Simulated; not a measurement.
# O_i (void) (0) in a 72-atom cell of MgF2 (P4_2/mnm), part 2 of 2

Aim: the structure, spin and electronic states of O_i (void) in MgF2 (P4_2/mnm) with charge 0. The model is a cell of 72 host atoms with 1 O put in.

Plane-wave PAW DFT, PBEsol; relaxation and single points of a defect supercell.

So far. Step 2 (Geometry, PBEsol): Among the atoms that came to bonding distance: F11–O73 1.47 Å (from 1.84).

## Step 3: Single point

Level of this step: plane-wave PAW DFT, PBEsol; single point of a neutral defect supercell on the structure relaxed with PBEsol; PAW set soft_1.

Defect states can disperse in a cell of this size, so the energy is taken again at a 2×2×2 shifted mesh, on the relaxed structure. This run also reports how far each state near the gap is spread.

The sampling is now a 2×2×2 shifted mesh.

q0.point/input.yaml reads:

```yaml
crystal:
  checkpoint: "../q0.relax_smeared.run"
  host: checkpoint
basis:
  ecutwfc: 420
  xc_grid: 2
hamiltonian:
  xc: pbesol
  pseudopotentials: { kind: paw, paw: { folder: soft_1 }, xc_functional: pbe }
kpoints:
  mp_grid: { grid: [2, 2, 2], shift: [0.5, 0.5, 0.5] }
scf:
  occupations: { method: fermi_dirac, width: 0.01 }
  max_iter: 60
output:
  forces: true
  eigenvalues: true
  charged_corrections:
    epsilon: [2.03, 2.03, 2.06]
    static_epsilon: [5.73, 5.73, 4.84]
    defect_position: [0.0, 0.25, 0.25]
  eigenstates: { localisation: true }
  populations: true
  band_densities: [{ bands: [v1, v1] }, { bands: [c1, c1] }]
  write_density: true
  write_potential: true
  volumetric_format: npy
checkpoint:
  read: "../q0.relax_smeared.run"
  write: "../q0.point.run"
  compress: false
  write_wavefunctions: false
  write_every: 100000
```

On the command line:

```sh
dft run input.yaml --threads 4 --pin off --max-ram 7536MiB --backend cpu --events-out ev --progress --plain --runs-dir out
```

Numbers of over 12 decimals in the logs are rounded to 6 here.

What it wrote:

```text
[...]
crystal.checkpoint: the structure is that of <dir>, a `relax` run, at its step 18: its result, under pbesol at a charge of 0 e; 73 atoms read, 0 with a starting moment; crystal.structure_sha256 for this input is
[...]
Crystal: 73 atoms, lattice volume = 791.292 Å³
Basis set: ecut = 420 eV, 15483 PW (Γ), exchange–correlation on 128×128×128 points (8 copies of the dense FFT grid, shifted against one another)
Bands: 364, of which v1, the nominal top of the filled ones, is band 291 counted from 1 (290 counted from 0)
Symmetry: 1 space group operations
[...]
k-points: 4 of 8 (time reversal used)
[...]
Stability of the state it starts from, as read at its close in the unpolarized treatment: not read negative (Ritz values of 1 − χ₀K, real part plus size of imaginary part, from 1.1 to 1.7, by its mixing steps under no symmetry)
[...]
iter 1 solved again at ethr=2.88e-8 eV; its pass at ethr=3.10e-3 eV (dr2=1.68e-4 eV) is discarded
[...]
SCF iter   3: F=-84985.738568 eV  HF=-84985.738568 eV  |F-HF|=2.02e-8  |Δ(HF+E_count)|=   4.82e-7  Δρ=2.97e-6  dr2=2.83e-8  ethr=1.72e-11  ⟨swp⟩=10.8  Hψ=9527  notcnv=0
SCF 1 converged in 3 iterations: F = -84985.738568 eV  dr2 = 2.83e-8
[...]
SCF converged after 3 iterations
Free energy (F): -84985.738568 eV
[...]
Internal energy: -84985.738568 eV  (E = F + TS)
E sigma→0 (E₀):  -84985.738568 eV
Fermi energy:    5.193309 eV
[...]
--- Forces (eV/Å), atoms counted from 1 ---
  atom   1  Mg    -0.00072868     0.00172042    -0.00179087
  atom   2  Mg    -0.00180251    -0.00065334    -0.00149156
  [... 2 atoms left out ...]
  atom   5  F      0.00152979     0.00028962     0.00041613
  atom   6  F      0.00127226    -0.00077883    -0.00043026
  [... 1 atom left out ...]
  atom   8  Mg    -0.00114010     0.00026558    -0.00037742
  [... 3 atoms left out ...]
  atom  12  F      0.00131211    -0.00077760     0.00030367
  [... 13 atoms left out ...]
  atom  26  Mg    -0.00081932    -0.00019298     0.00024509
  [... 10 atoms left out ...]
  atom  37  Mg     0.00165986     0.00143153     0.00027608
  [... 2 atoms left out ...]
  atom  40  F      0.00102863     0.00063116     0.00029725
  [... 4 atoms left out ...]
  atom  45  F     -0.00090304    -0.00133260    -0.00018423
  [... 27 atoms left out ...]
  atom  73  O      0.00168136    -0.00631912     0.00023966
  max |Σ_I F_I| component: 4.55e-5 eV/Å
--- Band table (eV) ---
[...]
[... further k-points left out ...]
--- Löwdin populations: 73 sites ---
  site symbol       q [e]
     0     Mg      8.3520
     1     Mg      8.3443
  [... 2 atoms left out ...]
     4      F      7.7755
     5      F      7.7733
  [... 1 atom left out ...]
     7     Mg      8.3510
  [... 3 atoms left out ...]
    11      F      7.7733
  [... 13 atoms left out ...]
    25     Mg      8.3440
  [... 10 atoms left out ...]
    36     Mg      8.3443
  [... 2 atoms left out ...]
    39      F      7.7755
  [... 4 atoms left out ...]
    44      F      7.7753
  [... 27 atoms left out ...]
    72      O      6.5840
  spilling = 0.004292 (of n_electrons = 582.000000)
--- Band densities, each state counted as filled ---
  window                                       electrons  max residual (eV)  cut levels
  bands: [v1, v1]                               2.000000            6.7e-10           0
  bands: [c1, c1]                               2.000000             1.0e-4           0
```

It took 81 s on 4 threads of Arm Neoverse V1, shared host; peak memory 4.9 GiB; 5.3 min of CPU time.

Reading the cycles: dr2 is the Hartree energy of the density residual (eV), the measure of convergence; HF is the Harris–Foulkes estimate of the energy, which meets the free energy F at convergence.

Under PBEsol at a 2×2×2 shifted mesh the largest force component on this structure is 0.01 eV/Å.

States next to the filling edge at the first k-point, on the run's own zero (eigenstates.tsv). The participation number counts the atoms that a state is spread over, of 73; bands count from 0.

| spin | band | energy (eV) | occupation | participation | largest share on | share |
| --- | --- | --- | --- | --- | --- | --- |
| both | 285 | 1.997 | 2.00 | 29.9 | F57 | 0.09 |
| both | 286 | 2.019 | 2.00 | 30.8 | F53 | 0.08 |
| both | 287 | 2.043 | 2.00 | 28.8 | F41 | 0.08 |
| both | 288 | 2.220 | 2.00 | 46.3 | F72 | 0.03 |
| both | 289 | 3.017 | 2.00 | 3.0 | O73 | 0.52 |
| both | 290 | 3.183 | 2.00 | 2.6 | O73 | 0.56 |
| both | 291 | 7.205 | 0.00 | 2.3 | O73 | 0.54 |
| both | 292 | 9.886 | 0.00 | 71.3 | F21 | 0.02 |
| both | 293 | 11.092 | 0.00 | 58.0 | F42 | 0.03 |
| both | 294 | 11.121 | 0.00 | 59.7 | F18 | 0.03 |
| both | 295 | 11.221 | 0.00 | 64.4 | F57 | 0.02 |

Under PBEsol at the first k-point of a 2×2×2 shifted mesh, the highest filled state is spread over 3 of 73 atoms, and the lowest empty one, 4.02 eV above it, is spread over 2 of 73 atoms.

Valence electrons by atom (Löwdin), nearest atoms first, with the excess over far atoms of the same element, which can also hold differences between inequivalent host sites (the log counts sites from 0):

| atom | distance from the centre (Å) | electrons | excess |
| --- | --- | --- | --- |
| O73 | 1.66 | 6.584 | - |
| F45 | 1.86 | 7.775 | 0.000 |
| F6 | 1.88 | 7.773 | -0.002 |
| F40 | 1.89 | 7.775 | 0.000 |
| Mg8 | 2.47 | 8.351 | 0.006 |
| Mg1 | 2.48 | 8.352 | 0.007 |
| Mg37 | 2.48 | 8.344 | 0.000 |
| Mg26 | 2.48 | 8.344 | -0.001 |

Smooth density of the highest filled band in the ac plane at fractional y = 0.250, through the centre, with atoms of Mg within 0.45 Å of it.

Values in Å⁻³, 13 rows by 16 columns, each cell a mean:
```
0.000 0.000 0.000 0.000 0.000 0.000 0.000 0.000 0.000 0.000 0.000 0.000 0.000 0.000 0.000 0.000
0.000 0.000 0.000 0.000 0.000 0.000 0.000 0.000 0.000 0.000 0.000 0.000 0.000 0.000 0.000 0.000
0.000 0.000 0.000 0.000 0.000 0.000 0.000 0.000 0.000 0.000 0.000 0.000 0.000 0.000 0.000 0.000
0.000 0.000 0.000 0.000 0.000 0.000 0.000 0.000 0.000 0.000 0.000 0.000 0.000 0.000 0.000 0.000
0.000 0.000 0.000 0.000 0.000 0.000 0.000 0.000 0.000 0.000 0.000 0.000 0.000 0.000 0.000 0.000
0.000 0.000 0.000 0.001 0.001 0.000 0.000 0.000 0.000 0.000 0.000 0.000 0.000 0.000 0.000 0.000
0.001 0.006 0.012 0.003 0.003 0.000 0.000 0.000 0.000 0.000 0.000 0.000 0.000 0.000 0.000 0.000
0.003 0.028 0.061 0.026 0.003 0.000 0.000 0.000 0.000 0.000 0.000 0.000 0.000 0.000 0.000 0.000
0.001 0.012 0.027 0.009 0.001 0.000 0.000 0.000 0.000 0.000 0.000 0.000 0.000 0.000 0.000 0.000
0.003 0.029 0.063 0.027 0.003 0.000 0.000 0.000 0.000 0.000 0.000 0.000 0.000 0.000 0.000 0.000
0.001 0.007 0.015 0.004 0.002 0.000 0.000 0.000 0.000 0.000 0.000 0.000 0.000 0.000 0.000 0.000
0.000 0.000 0.000 0.001 0.001 0.000 0.000 0.000 0.000 0.000 0.000 0.000 0.000 0.000 0.000 0.000
0.000 0.000 0.000 0.000 0.000 0.000 0.000 0.000 0.000 0.000 0.000 0.000 0.000 0.000 0.000 0.000
```
Columns run along a (9.3 Å), rows up along c (9.2 Å). Atoms in or near the plane, at fractional coordinates: Mg at (0.25, 0.16), Mg at (0.25, 0.50), Mg at (0.24, 0.83), Mg at (0.75, 0.16), Mg at (0.75, 0.50), Mg at (0.75, 0.83).

Smooth density of the lowest empty band in the ac plane at fractional y = 0.250, through the centre, with atoms of Mg within 0.45 Å of it.

Ten steps, logarithmic in the rise over the least value, from '0' (0.00 Å⁻³) to '9' (0.28 Å⁻³), each cell a mean:
```
00000000000000000000000000
00000000000000000000000000
00000000000000000000000000
00000000000000000000000000
00000000000000000000000000
00000000000000000000000000
00000000000000000000000000
00000000000000000000000000
00000000000000000000000000
00000000000000000000000000
00000000000000000000000000
11111001000000000000000001
22221100000000000000000011
34553100000000000000000012
46886201000000000000000012
57997201100000000000000013
57997201000000000000000013
45765101000000000000000012
23442100000000000000000011
11211100000000000000000011
11110001000000000000000000
00000000000000000000000000
00000000000000000000000000
00000000000000000000000000
```
Columns run along a (9.3 Å), rows up along c (9.2 Å). Atoms in or near the plane, at fractional coordinates: Mg at (0.25, 0.16), Mg at (0.25, 0.50), Mg at (0.24, 0.83), Mg at (0.75, 0.16), Mg at (0.75, 0.50), Mg at (0.75, 0.83).

Valence density in the ac plane at fractional y = 0.250, through the centre, with atoms of Mg within 0.45 Å of it. It is the smooth field of the valence electrons, not physical close to the nuclei.

Ten steps, logarithmic in the rise over the least value, from '_' (0 e/Å³) to '@' (22 e/Å³), each cell a mean:
```
______......__........__________..::............____
________..........______________............________
________..==##++..________________..==****::________
________::##@@%%==________________..##@@@@==________
________..**@@##--________________..**%%%%--________
__________::==--..________________..::==--..________
______......__......____________..............______
____....::............________..::::............____
______..::..........____________..::............____
______............________________............______
__________==##**::________________..==**++..________
________..##@@@@++________________::##@@@@==________
________..++%%##--________________..**@@%%--________
______......--::..________________..::----..________
____..::::....__....____________..............______
____..::::::..........________..::::............____
____..::::............__________..::............____
______............______________..............______
________..--**++::________________..==##++..________
________..**@@%%++________________::##@@%%--________
________..**@@%%==________________..**@@%%--________
__________::====..__________________::==--..________
______........__....____________......__......______
____....::............________..::::............____
```
Columns run along a (9.3 Å), rows up along c (9.2 Å). Atoms in or near the plane, at fractional coordinates: Mg at (0.25, 0.16), Mg at (0.25, 0.50), Mg at (0.24, 0.83), Mg at (0.75, 0.16), Mg at (0.75, 0.50), Mg at (0.75, 0.83).

From the caveats of place-levels on the PBEsol run of this state at a 2×2×2 shifted mesh, each cut to its opening words:

- charge 0: its displacements don't fall off away from the defect: farther atoms stand 0.02 Å off the host's places

## Step 4: Outcome

```yaml
charge: 0
total_moment: none, the run has no spin polarisation
energy_gained_in_the_first_finished_relaxation_of_this_state_as_set_up: 5.29 eV, from the start as set up
largest_displacement_from_the_places_given_at_the_start: 1.66 Å
neighbours_of_o73: F 1.47, Mg 2.09, Mg 2.09, Mg 2.11, F 2.62, F 2.73, F 2.73 Å
highest_filled_state_at_the_first_k_point: spread over 3 of 73 atoms
lowest_empty_state_at_the_first_k_point: 4.02 eV above it, spread over 2 of 73 atoms
```

**Reading.** At charge 0 the cell relaxes by 5.29 eV from its start (a figure that depends in part on that start) in its first finished relaxation; after the last one (PBEsol) atoms stand up to 1.66 Å from the places given at the start; at the first k-point the highest filled state is spread over 3 of 73 atoms and the lowest empty one lies 4.02 eV above it. place-levels (PBEsol) holds charge 0 at 0 μB (lowest) and 2 μB (0.95 eV over the lowest), and puts (0/−1) at 3.35 eV above the valence top, with a gap of 6.89 eV. The energy fell by 5.287 eV from the randomly displaced start; against the sites as typed, O73 ends farthest off, by 1.66 Å, once the mean shift is taken out. O73 ends 1.66 Å from where it was put, so the defect's name tells the start alone. Fixed occupations did not converge here, and a width of 0.01 eV did. Limits: PBEsol makes the gap too small and tends to spread out bound carriers.

[Logs are printed without paths, hosts, clocks, repeated set-up lines and the standing remarks that a program may print on its own settings, such as how far it seeks lower states.]

[Hosts, paths, dates, database ids (printed as entryN), source tags and the programs' standing remarks are cut or masked in the printed files.]

[A defect's name tells the site on which it was built; relaxed atoms can leave that site.]

[For some hosts the program warned that the k-mesh of the response run may be too coarse for force constants and the static dielectric constant; such warnings are not shown here.]
